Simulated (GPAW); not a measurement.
**Cost against accuracy in the optics of VN2**

Settings are changed, step by step, from a base run on VN2.

Calculated with GPAW 26.7.0; DFT, PBE, plane-wave PAW (GPAW data sets), scalar-relativistic, RPA, optical limit.

## Step 1: Set-up

It takes space group I4/mcm (No. 140, tetragonal). Conventional cell: a = 4.301 Å, b = 4.301 Å, c = 4.983 Å, α = 90.00°, β = 90.00°, γ = 90.00°. Nearest to V lie 8 N at 2.13 Å. Nearest to N lie 1 N at 1.40 Å and 4 V at 2.13 Å. Farther neighbours and most contacts between anions are not listed.

As a file:

```cif
data_structure
_symmetry_space_group_name_H-M 'P 1'
_symmetry_Int_Tables_number 1
_cell_length_a 3.9317
_cell_length_b 3.9317
_cell_length_c 3.9317
_cell_angle_alpha 113.673
_cell_angle_beta 113.673
_cell_angle_gamma 101.359
_cell_volume 46.10
loop_
_atom_site_label
_atom_site_type_symbol
_atom_site_fract_x
_atom_site_fract_y
_atom_site_fract_z
_atom_site_occupancy
V1 V 0.75000 0.75000 0.00000 1
V2 V 0.25000 0.25000 0.00000 1
N3 N 0.38490 0.11510 0.50000 1
N4 N 0.88490 0.38490 0.26980 1
N5 N 0.61510 0.88490 0.50000 1
N6 N 0.11510 0.61510 0.73020 1
```

## Step 2: Ground state

First the ground state: is it a metal or has it a gap?

This step: DFT, PBE, plane-wave PAW (GPAW data sets), scalar-relativistic, ground state (GPAW 26.7.0).

gs.py

```python
from ase import Atoms
from ase.dft.bandgap import bandgap
from gpaw import GPAW, PW, FermiDirac

atoms = Atoms(['V', 'V', 'N', 'N', 'N', 'N'],
              cell=[[-2.15075000, 2.15075000, 2.49135000],
                    [2.15075000, -2.15075000, 2.49135000],
                    [2.15075000, 2.15075000, -2.49135000]],
              scaled_positions=[[0.75000000, 0.75000000, 0.00000000],
                                [0.25000000, 0.25000000, 0.00000000],
                                [0.38490000, 0.11510000, 0.50000000],
                                [0.88490000, 0.38490000, 0.26980000],
                                [0.61510000, 0.88490000, 0.50000000],
                                [0.11510000, 0.61510000, 0.73020000]],
              pbc=[True, True, True])
atoms.set_initial_magnetic_moments([2.0, 2.0, 0.0, 0.0, 0.0, 0.0])
atoms.calc = GPAW(mode=PW(400), xc='PBE', kpts={'size': (7, 7, 7), 'gamma': True},
                  occupations=FermiDirac(0.05), maxiter=150, txt='gs.txt')
print('energy (eV)', atoms.get_potential_energy())
print('Fermi level (eV)', atoms.calc.get_fermi_level())
print('valence electrons', atoms.calc.get_number_of_electrons())
print('gap (eV)', bandgap(atoms.calc, output=None)[0])
print('direct gap (eV)', bandgap(atoms.calc, direct=True, output=None)[0])
print('moments', atoms.get_magnetic_moments().round(3).tolist())
atoms.calc.write('gs.gpw')
```

Command:

```bash
$ OMP_NUM_THREADS=1 python gs.py
```

Numbers of over 12 decimals in the logs are rounded to 6 here.

Log:

```text
__  _  _
 | _ |_)|_||  |
 |__||  | ||/\| - 26.7.0

Versions:
  Python: 3.12.14
  ASE:    3.29.0
  Numpy:  2.5.5
  Scipy:  1.18.1
  Libxc:  7.0.0

Input parameters:
  mode=PW(ecut=400.0),
  kpts=MonkhorstPack(size=(7, 7, 7), gamma=True),
  maxiter=150,
  occupations=Occupations(name='fermi-dirac', width=0.05, fixmagmom=False),
  xc=XC(name='PBE')

Diagonalizing LCAO Hamiltonian
Converting LCAO to pw mode

        V
[...]
|         30 |        15.045 |     0.000 |        15.045 |     0.000 |
|        ... |               |           |               |           |
|         33 |        21.867 |     0.000 |        21.867 |     0.000 |

No gap
No difference between direct/indirect transitions

--- standard output ---
energy (eV) -45.057553
Fermi level (eV) 12.708758
valence electrons 46.0
gap (eV) 0.0
direct gap (eV) 0.0
moments [0.0, 0.0, 0.0, 0.0, 0.0, 0.0]
[key lines of the parts left out:]
Converged in 13 steps
Free energy:     -45.068994
dipole moment: (-10.448742, -10.448742, 12.103442)  # |e|*Ang
```

Run time: 2.5 min. Hardware: 1 thread of Arm Neoverse N1, shared host; peak memory 0.21 GiB.

This step gave:

- energy: -45.06 eV
- Fermi energy: 12.71 eV
- electrons: 46

There are states at the Fermi level within the smearing, so the occupations stay smeared and the carriers get a Drude term.

## Step 3: Bands for the response

The response needs many more empty bands than the density does.

This step: DFT, PBE, plane-wave PAW (GPAW data sets), scalar-relativistic, bands at fixed density (GPAW 26.7.0).

nscf.py

```python
from ase.dft.bandgap import bandgap
from gpaw import GPAW, FermiDirac

calc = GPAW('gs.gpw').fixed_density(kpts={'size': (10, 10, 10), 'gamma': True}, nbands=57, convergence={'bands': 51},
                                    occupations=FermiDirac(0.05), txt='nscf.txt')
print('gap (eV)', bandgap(calc, output=None)[0])
print('direct gap (eV)', bandgap(calc, direct=True, output=None)[0])
calc.write('full.gpw', mode='all')
```

Command:

```bash
$ OMP_NUM_THREADS=1 python nscf.py
```

Log:

```text
Diagonalizing LCAO Hamiltonian
Converting LCAO to pw mode
convergence criteria:
- Maximum integral of absolute [eigenst]ate change: 4e-08 eV^2 / valence electron
maximum number of iterations: 150

SCF iterations
|iter     |      energy | eigst |  dens |  magmom |
|iter:   1||             | +2.57 |       |  +0.0007|
|iter:   2||             | +1.52 |       |  +0.0007|
|iter:   3||             | +0.36 |       |  +0.0007|
[...]
|iter:  10||             | -6.66 |       |  +0.0007|
|iter:  11||             | -7.38 |       |  +0.0007|
|iter:  12||             | -7.94c|       |  +0.0007|
SCF steps: 12
  __  _  _
 | _ |_)|_||  |
 |__||  | ||/\| - 26.7.0

Versions:
  Python: 3.12.14
  ASE:    3.29.0
  Numpy:  2.5.5
  Scipy:  1.18.1
  Libxc:  7.0.0

Input parameters:
  mode=PW(ecut=400.0),
  convergence={'bands': 51},
  gpts=array([20, 20, 20]),
  kpts=MonkhorstPack(size=(10, 10, 10), gamma=True),
  maxiter=150,
  nbands=57,
  occupations=Occupations(name='fermi-dirac', width=0.05, fixmagmom=False),
  parallel={},
  xc=XC(name='PBE')

--- standard output ---
gap (eV) 0.0
direct gap (eV) 0.0
```

Wall time 8.3 min (1 thread); peak memory 0.44 GiB.

## Step 4: Dielectric function, RPA

Transitions between filled and empty bands, summed over the zone, give the optical response, so mesh, band count and broadening shape it.

The induced potential is part of this response.

This step: DFT, PBE, plane-wave PAW (GPAW data sets), scalar-relativistic, RPA, optical limit (GPAW 26.7.0).

df.py

```python
from gpaw.response.df import DielectricFunction

df = DielectricFunction('full.gpw', frequencies={'type': 'nonlinear', 'domega0': 0.03, 'omega2': 8},
                        ecut=50,
                        eta=0.2,
                        nbands=51,
                        rate=0.03,
                        txt='df.txt')
for direction in ['x', 'z']:
    df.get_dielectric_function(xc='RPA', direction=direction, filename=f'df_{direction}.csv')
```

Command:

```bash
$ OMP_NUM_THREADS=1 python df.py
```

Log:

```text
Using integrator: PointIntegrator
NonLinearFrequencyDescriptor(from 0.000 to 96.040 eV, 537 points)
Nonperiodic BCs:  [False False False]
Using integrator: PointIntegrator
NonLinearFrequencyDescriptor(from 0.000 to 96.040 eV, 537 points)
Nonperiodic BCs:  [False False False]
Using integrator: PointIntegrator

Calculating chi0 body with:
    Ground state adapter containing:
    Number of spins: 2
    Number of kpoints: 1000
    Number of irreducible kpoints: 144
    Number of completely occupied states: 21
    Number of partially occupied states: 26

[...]
Integral kind: spectral function wings

Calculating drude chi0 with:
    Number of frequency points:537
    Plasma frequency decay rate: 0.03 eV

    Ground state adapter containing:
    Number of spins: 2
    Number of kpoints: 1000
    Number of irreducible kpoints: 144
    Number of completely occupied states: 21
    Number of partially occupied states: 26

Symmetries of q_c:
    Direct symmetries (Uq -> q): 8
    Indirect symmetries (TUq -> q): 0
In total 8 allowed symmetries.

144 groups of equivalent kpoints. 85.6% reduction.

Integral kind: intraband
Plasma frequency:
[[2.19+0.j 0.  +0.j 0.  +0.j]
 [0.  +0.j 2.19+0.j 0.  +0.j]
 [0.  +0.j 0.  +0.j 4.79+0.j]]
```

Elapsed: 2 min, on 1 thread; peak memory 0.3 GiB.

Sum at mesh points, not converged in k. Im ε against photon energy; read off at these points:

```
photon energy (eV)  E ∥ x  E ∥ z
               1.0   10.2   22.8
               2.0   8.36   10.4
               3.0   15.1   12.6
               3.5   17.2   13.8
               4.0   15.8   11.9
               5.0   10.6   8.52
               6.0   10.6   8.74
               7.0   6.33   5.23
               8.0   4.96   2.65
               9.0   3.33   1.86
              10.0   2.20   1.70
              11.0   1.67   1.29
              12.0   1.71   1.85
              13.0   3.66   1.23
              14.0   2.83   2.47
              15.0   2.20   3.78
              16.0   1.72   2.50
              17.0   1.68   1.69
              18.0   1.59   1.31
              19.0   1.39   1.47
```

The most distinct maxima of the Im ε (E ∥ x) lie at 3.51 and 13.00 eV, the highest at 3.51 eV. 

## Step 5: Fewer bands

Against step 4, at the same geometry, the band count changes.

How many empty bands does the window need?

df.py: that of step 4 with these lines changed.

```diff
@@ -5,6 +5,6 @@
                         eta=0.2,
-                        nbands=51,
+                        nbands=32,
                         rate=0.03,
                         txt='df.txt')
-for direction in ['x', 'z']:
+for direction in ['x']:
     df.get_dielectric_function(xc='RPA', direction=direction, filename=f'df_{direction}.csv')
```

Command:

```bash
$ OMP_NUM_THREADS=1 python df.py
```

Log:

```text
Using integrator: PointIntegrator
NonLinearFrequencyDescriptor(from 0.000 to 71.584 eV, 508 points)
Nonperiodic BCs:  [False False False]
Using integrator: PointIntegrator
NonLinearFrequencyDescriptor(from 0.000 to 71.584 eV, 508 points)
Nonperiodic BCs:  [False False False]
Using integrator: PointIntegrator

Calculating chi0 body with:
    Ground state adapter containing:
    Number of spins: 2
    Number of kpoints: 1000
    Number of irreducible kpoints: 144
    Number of completely occupied states: 21
    Number of partially occupied states: 26

[...]
Integral kind: spectral function wings

Calculating drude chi0 with:
    Number of frequency points:508
    Plasma frequency decay rate: 0.03 eV

    Ground state adapter containing:
    Number of spins: 2
    Number of kpoints: 1000
    Number of irreducible kpoints: 144
    Number of completely occupied states: 21
    Number of partially occupied states: 26

Symmetries of q_c:
    Direct symmetries (Uq -> q): 8
    Indirect symmetries (TUq -> q): 0
In total 8 allowed symmetries.

144 groups of equivalent kpoints. 85.6% reduction.

Integral kind: intraband
Plasma frequency:
[[2.19+0.j 0.  +0.j 0.  +0.j]
 [0.  +0.j 2.19+0.j 0.  +0.j]
 [0.  +0.j 0.  +0.j 4.79+0.j]]
```

Run time: 66 s. Hardware: 1 thread; peak memory 0.3 GiB.

The runs together. Table of Im ε by photon energy; read off at these points:

```csv
photon energy (eV),base run,fewer bands
0.5,10.6,10.5
1.0,10.2,10.1
1.5,8.30,8.16
2.0,8.36,8.20
2.5,12.5,12.2
3.0,15.1,14.6
3.5,17.2,16.7
4.0,15.8,15.2
4.5,13.0,12.5
5.0,10.6,10.2
5.5,10.5,10.2
6.0,10.6,10.3
6.5,8.76,8.60
7.0,6.33,6.23
7.5,5.48,5.32
8.0,4.96,4.67
8.5,4.18,3.79
9.0,3.33,2.94
9.5,2.78,2.41
10.0,2.20,1.77
10.5,1.79,1.21
11.0,1.67,0.779
11.5,1.54,0.512
12.0,1.71,0.384
12.5,2.80,0.278
13.0,3.66,0.241
13.5,3.35,-
14.0,2.83,-
14.5,2.57,-
15.0,2.20,-
15.5,1.95,-
16.0,1.72,-
16.5,1.75,-
17.0,1.68,-
17.5,1.53,-
18.0,1.59,-
18.5,1.63,-
19.0,1.39,-
19.5,1.33,-
```

## Step 6: Outcome

The carriers' damping of 0.03 eV is typed, not computed; it shapes the response at the lowest energies. The magnetic state comes from one start and need not be the lowest. In this version of GPAW the matrix elements of the optical limit are incomplete, which can lower ε − 1 by up to a tenth where first-row anions or d states rule, and shift it by more in d metals. GPAW's carrier term has the form −ωp²/(ω + i·rate)², which damps like twice the rate and fails at low energy, so the curves leave the lowest energies out. In the base run the sum runs over mesh points 0.21 Å⁻¹ apart with no interpolation, so peaks are partly noise of the mesh, and the Drude plasma energy, a sum over the Fermi surface, isn't converged.

[Machine, clock and banner lines and Python warnings are left out of the logs.]

[Logs are printed without paths, hosts, clocks, repeated set-up lines and the standing remarks that a program may print on its own settings, such as how far it seeks lower states.]

[Hosts, paths, dates, database ids (printed as entryN), source tags and the programs' standing remarks are cut or masked in the printed files.]
